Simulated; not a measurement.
# Sensitivity of the G0W0 gap of CdPS3 (C2/m)

Aim: change settings of a G0W0 run on CdPS3 (C2/m) and see what moves.

Calculated with an electronic-structure code; G0W0 on LDA, plane waves, PAW; PAW set soft_1.

Most raw output is cut from this account.

### 1. The starting structure

The structure is monoclinic, space group C2/m (No. 12). Conventional cell: a = 6.112 Å, b = 10.588 Å, c = 6.714 Å, α = 90.00°, β = 107.34°, γ = 90.00°. Nearest to Cd lie 6 S at 2.67 to 2.68 Å. Nearest to P lie 3 S at 2.03 Å and 1 P at 2.23 Å. Nearest to S lie 1 P at 2.03 Å and 2 Cd at 2.67 to 2.68 Å. S has 1 P at 2.03 Å and 2 Cd at 2.67 Å nearest. Farther neighbours and most contacts between anions are not listed.

The structure was relaxed with LDA. The runs that relaxed it are not among those shown.

### 2. The base run: 2×2×2 mesh, 402 empty bands, screening to 90 eV, PAW set soft_1 files

Now the one-shot GW correction: screening in the RPA, then the self-energy of the levels asked for. This step takes PAW set soft_1 files.

input.yaml

```yaml
crystal:
  lattice:
    - [3.0560551965, -5.2941096503, -0.0068003025]
    - [3.0560551965, 5.2941096503, -0.0068003025]
    - [-1.9866538658, 0.0, 6.4138179339]
  atoms:
    - { symbol: Cd, position: [0.3322660722, 0.6677339278, 0.0] }
    - { symbol: Cd, position: [0.6677339278, 0.3322660722, 0.0] }
    - { symbol: P, position: [0.0566823479, 0.0566823479, 0.1739263278] }
    - { symbol: P, position: [0.9433176521, 0.9433176521, 0.8260736722] }
    - { symbol: S, position: [0.4036490254, 0.085201799, 0.2628025565] }
    - { symbol: S, position: [0.914798201, 0.5963509746, 0.7371974435] }
    - { symbol: S, position: [0.234917457, 0.234917457, 0.7408559568] }
    - { symbol: S, position: [0.765082543, 0.765082543, 0.2591440432] }
    - { symbol: S, position: [0.5963509746, 0.914798201, 0.7371974435] }
    - { symbol: S, position: [0.085201799, 0.4036490254, 0.2628025565] }
kpoints:
  mp_grid: { grid: [2, 2, 2] }
hamiltonian:
  xc: lda
  pseudopotentials: { kind: paw, paw: { folder: soft_1 }, xc_functional: pbe }
scf:
  occupations: { method: fixed }
gw:
  n_empty_bands: 402
  ecut_chi: 90
  qp_bands: [v3, c3]
  qp_kpoints: band_edges
  screening: { model: contour_deformation }
```

Launch:

```
$ dft run input.yaml --threads 24 --pin off --max-ram 82944MiB --backend cuda --events-out ev --progress --plain --runs-dir out --devices 1 --max-vram 78GiB
```

Run time: 3.4 s. Hardware: 1 × NVIDIA GB200 (shared by 2 runs) with 24 threads of Arm Neoverse V2, shared host; peak memory 1.5 GiB.

Numbers from this step:

| Quantity | Value |
| --- | --- |
| bands summed | 445 |
| RPA ε∞ on this mesh (eigenvalues) | 5.395, 8.600, 8.637 |
| plane waves in the screening matrix | 409 |
| q-points in the mesh | 8 |
| G0W0 gap on the mesh | 2.957 eV |
| k of the valence top | -0.5, -0.5, 0 |
| k of the conduction bottom | 0, 0, 0 |
| starting gap on the mesh | 1.763 eV |
| Z at the valence top | 0.7536 |
| Z at the conduction bottom | 0.7826 |
| least direct G0W0 gap on the computed points | 3.428 eV |

The gap on the mesh goes from 1.76 eV to 2.96 eV, a correction of +1.19 eV. Between the two edge states, bare exchange in place of the xc potential would open the gap by 7.83 eV, and correlation takes back 6.64 eV.

### 3. Variant: accuracy level

input.yaml: that of step 2 with these lines changed.

```diff
@@ -24,4 +24,4 @@
 gw:
-  n_empty_bands: 402
-  ecut_chi: 90
+  n_empty_bands: 470
+  ecut_chi: 100
   qp_bands: [v3, c3]
@@ -29 +29,2 @@
   screening: { model: contour_deformation }
+accuracy: low
```

Elapsed: 3.9 s, on 1 × NVIDIA GB200 (shared by 2 runs) with 24 threads; peak memory 1.6 GiB.

The G0W0 gap on the mesh is 2.964 eV.

Against the base:

| setting | base | variant |
| --- | --- | --- |
| empty bands | 402 | 470 |
| screening cutoff (eV) | 90 | 100 |
| accuracy | - | low |

| quantity | variant | base |
| --- | --- | --- |
| starting gap on the mesh | 1.763 | 1.763 |
| G0W0 gap on the mesh | 2.964 | 2.957 |
| least direct G0W0 gap on the computed points | 3.434 | 3.428 |
| Z at the valence top | 0.753 | 0.754 |
| Z at the conduction bottom | 0.782 | 0.783 |

### 4. Variant: norm-conserving files, smooth pair densities

This step: G0W0 on LDA, plane waves, norm-conserving pseudopotentials.

input.yaml: that of step 3 with these lines changed.

```diff
@@ -20,3 +20,3 @@
   xc: lda
-  pseudopotentials: { kind: paw, paw: { folder: soft_1 }, xc_functional: pbe }
+  pseudopotentials: { kind: nc }
 scf:
@@ -24,4 +24,4 @@
 gw:
-  n_empty_bands: 470
-  ecut_chi: 100
+  n_empty_bands: 336
+  ecut_chi: 80
   qp_bands: [v3, c3]
@@ -29,2 +29,2 @@
   screening: { model: contour_deformation }
-accuracy: low
+  pair_densities: pseudo
```

The job ended after 5.7 s (1 × NVIDIA GB200 (shared by 2 runs) with 24 threads; peak memory 2.7 GiB).

The G0W0 gap on the mesh is 3.099 eV.

Against the base:

| setting | base | variant |
| --- | --- | --- |
| files | PAW set soft_1 | norm-conserving |
| empty bands | 402 | 336 |
| screening cutoff (eV) | 90 | 80 |
| pair densities | - | pseudo |

| quantity | variant | base |
| --- | --- | --- |
| starting gap on the mesh | 1.763 | 1.763 |
| G0W0 gap on the mesh | 3.099 | 2.957 |
| least direct G0W0 gap on the computed points | 3.559 | 3.428 |
| Z at the valence top | 0.753 | 0.754 |
| Z at the conduction bottom | 0.782 | 0.783 |

### 5. Results

```json
{"base": "2.96 eV, 3.4 s", "accuracy level": "2.96 eV, 3.9 s", "norm-conserving files, smooth pair densities": "3.10 eV, 5.7 s"}
```

In words: Accuracy level: the gap moves by +0.01 eV. The variant differs from the base in empty bands, screening cutoff and accuracy together, so the change can't be laid to one of them. Norm-conserving files, smooth pair densities: the gap moves by +0.14 eV (the plane-wave cutoff goes from 420 to 1387.78 eV). The variant differs from the base in files, empty bands, screening cutoff and pair densities together, so the change can't be laid to one of them. All runs here use a coarse mesh and modest cutoffs; they test settings and are not final values. The 2×2×2 mesh is coarse for this cell (its supercell is 12 Å along the shortest edge). The RPA ε∞ on it, from the LDA start, is 5.39, 8.60 and 8.64; such meshes misread the long-range screening, most where the gap is narrow. The many-body steps are scalar-relativistic: spin-orbit coupling is not in them.

[Paths, hosts, dates, memory and timing lines, banners, echoed tables and standing remarks are left out of the program output.]

[Logs are printed without paths, hosts, clocks, repeated set-up lines and the standing remarks that a program may print on its own settings, such as how far it seeks lower states.]

[Runs of the session that timed out or met a known fault of the program may be left out.]

[Cells called generated may have been cut or substituted from an entry of the Crystallography Open Database or the Materials Project.]

[Hosts, paths, dates, database ids (printed as entryN), source tags and the programs' standing remarks are cut or masked in the printed files.]
